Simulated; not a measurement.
# Optical spectrum of SrCl2, level by level, part 2 of 2

Settings are changed, step by step, from a base run on SrCl2.

DFT, PBE, plane-wave PAW, default files, scalar-relativistic, independent-particle optical response without local fields.

So far. Step 4 (Hybrid HSE06): Against “base functional on a coarse mesh, 6×6×6”: ε∞ goes from 3.09 to 2.69 and the least direct gap goes from 5.51 to 6.83 eV, at 100 times that run's time. Step 5 (Functional LDA): ε∞ goes from 3.21 to 3.36, the least direct gap goes from 5.51 to 5.16 eV, the onset goes from 5.68 to 5.22 eV and the main peak goes from 7.59 to 7.33 eV, at about the same cost.

In doubt: masses and optical values from hybrid runs of this build are listed as unsure, which bears on optical spectra.

## (6) Functional r2SCAN (continued)

Level of this step: DFT, r2SCAN, plane-wave PAW, default files, scalar-relativistic, independent-particle optical response without local fields.

The Im ε has structure finer than the step of the table below, so its rows give means over 0.5 eV, whole bins alone (the curve runs from 0 to 20 eV). Peaks (eV: height): base run 7.60: 9.29, 9.55: 5.24, 12.55: 2.72; functional r2SCAN 8.20: 8.19, 10.35: 4.68, 13.30: 2.69.

The runs together. Im ε against photon energy; means over each step:

```
photon energy (eV)  base run  functional r2SCAN
               5.0         0                  0
               5.5    0.0268                  0
               6.0     0.496            0.00194
               6.5      1.61              0.300
               7.0      2.93               1.13
               7.5      7.82               2.06
               8.0      6.38               6.14
               8.5      4.71               6.69
               9.0      3.05               4.93
               9.5      4.48               2.74
              10.0      3.00               3.24
              10.5      1.73               4.25
              11.0      1.84               2.00
              11.5      2.58               1.62
              12.0      2.31               2.14
              12.5      2.59               2.45
              13.0      2.22               2.32
              13.5      1.70               2.41
              14.0      1.91               2.01
              14.5      1.86               1.73
              15.0      1.84               1.80
              15.5      1.31               1.93
              16.0      1.08               1.56
              16.5     0.706               1.32
              17.0     0.588              0.945
              17.5     0.670              0.627
              18.0     0.490              0.631
              18.5     0.406              0.639
              19.0     0.437              0.453
              19.5     0.410              0.412
```

ε∞ goes from 3.21 to 2.99, the least direct gap goes from 5.51 to 5.99 eV, the onset goes from 5.68 to 6.31 eV and the main peak goes from 7.59 to 8.21 eV, at 1.7 times the base run's time.

## (7) Static response with local fields, r2SCAN

A static field by perturbation theory: the induced potential is included, and the Born charges come with it.

This step: DFT, r2SCAN, plane-wave PAW, default files, scalar-relativistic, static field response by perturbation theory with local fields.

Contents of input.yaml:

```yaml
crystal:
  lattice:
    - [0.0, 3.48835, 3.48835]
    - [3.48835, 0.0, 3.48835]
    - [3.48835, 3.48835, 0.0]
  atoms:
    - { symbol: Sr, position: [0.0, 0.0, 0.0] }
    - { symbol: Cl, position: [0.75, 0.75, 0.75] }
    - { symbol: Cl, position: [0.25, 0.25, 0.25] }
kpoints:
  mp_grid: { grid: [6, 6, 6] }
scf:
  occupations: { method: fixed }
hamiltonian:
  xc: r2scan
  pseudopotentials: { kind: paw }
dielectric: {}
```

The run is started by

```
dft run input.yaml --threads 4 --pin off --max-ram 8192MiB --backend cpu --events-out ev --progress --plain --runs-dir out
```

Numbers of over 12 decimals in the logs are rounded to 6 here.

What it wrote:

```text
[...]
Crystal: 3 atoms, lattice volume = 84.897 Å³
Basis set: ecut = 500 eV, 2109 PW (Γ), exchange–correlation on 144×144×144 points (64 copies of the dense FFT grid, shifted against one another)
Bands: 16, of which v1, the nominal top of the filled ones, is band 12 counted from 1 (11 counted from 0)
[...]
k-points: 30 of 216 (irreducible under 8 space group operations, time reversal used)
[...]
SCF 1 converged in 8 iterations: F = -5730.715338 eV  dr2 = 1.22e-12
[...]
DFPT response loops at Γ: preconditioner auto → none (the input reference at scf.mixing.eps_inf says where Resta's filter doesn't serve); β = 0.50; Broyden in place of MSR1
SCF converged after 8 iterations
Free energy (F): -5730.715338 eV
[...]
Fermi energy:    2.725903 eV
[...]
ε∞ (high-frequency dielectric tensor):
[...]
```

Wall time 4.9 s (4 threads of Intel Xeon Platinum 8559C (Emerald Rapids), shared host); peak memory 1.1 GiB.

This step gave:

- electronic dielectric constant ε∞, mean over x, y and z (by symmetry where fewer were run): 2.777

ε∞ with local fields:

```
2.78 0.00 0.00
0.00 2.78 0.00
0.00 0.00 2.78
```

Diagonal elements. Born, by row:

```
atom  Z*xx (e)  Z*yy (e)  Z*zz (e)
 Sr1      2.46      2.46      2.46
 Cl2     -1.23     -1.23     -1.23
 Cl3     -1.23     -1.23     -1.23
```

The ε∞ with local fields is isotropic, 2.78.

## (8) The ladder

Missteps, static runs and runs along another axis are left out of this table.

Times are for 4 threads of Intel Xeon Platinum 8559C (Emerald Rapids), shared host. Results by setting:

```
no.                                                        run  electronic dielectric constant ε∞, mean over x, y and z (by symmetry where fewer were run)  least direct gap on the mesh (eV)     time  memory (GiB)
  1                                                   spectrum                                                                                       3.214                              5.508    3.3 s          0.71
  2  base functional on a coarse mesh, 6×6×6 (k not converged)                                                                                       3.091                              5.508      1 s          0.38
  3                             hybrid HSE06 (k not converged)                                                                                       2.693                              6.825  1.7 min          0.98
  4                                             functional LDA                                                                                       3.364                              5.156    3.6 s          0.71
  5                                          functional r2SCAN                                                                                       2.993                              5.990    5.7 s          0.88
```

## (9) What came out

- electronic dielectric constant ε∞, mean over x, y and z (by symmetry where fewer were run) (independent particles): 3.21
- absorption onset, first axis (α over 10⁴ cm⁻¹, or the direct gap if that lies higher): 5.68 eV
- main peak of Im epsilon, first axis: 7.59 eV
- centre of weight of the strongest loss peak in the window, first axis: 17.2 eV
- electronic dielectric constant ε∞, mean over x, y and z (by symmetry where fewer were run) (static response with local fields, r2SCAN): 2.78

ε∞ moves most in “hybrid HSE06, against base functional on a coarse mesh, 6×6×6” (-13 %), “functional r2SCAN” (-7 %) and “functional LDA” (+5 %). The absorption coefficient passes 10⁴ cm⁻¹ at 5.68 eV, in the ultraviolet, so the visible is passed. Across the runs of step 8 the electronic dielectric constant ε∞, mean over x, y and z (by symmetry where fewer were run) runs from 2.69 (hybrid HSE06 (k not converged)) to 3.36 (functional LDA), while the wall time spans a factor of 100. In the base spectrum excitons and phonon-assisted transitions are missing, and so are local fields; PBE gaps are as a rule too small, which pulls the onset down and ε∞ up. In the base run ε includes the program's bounded estimate of what the bands above those summed add.

[Logs are printed without paths, hosts, clocks, repeated set-up lines and the standing remarks that a program may print on its own settings, such as how far it seeks lower states.]

[Hosts, paths, dates, database ids (printed as entryN), source tags and the programs' standing remarks are cut or masked in the printed files.]
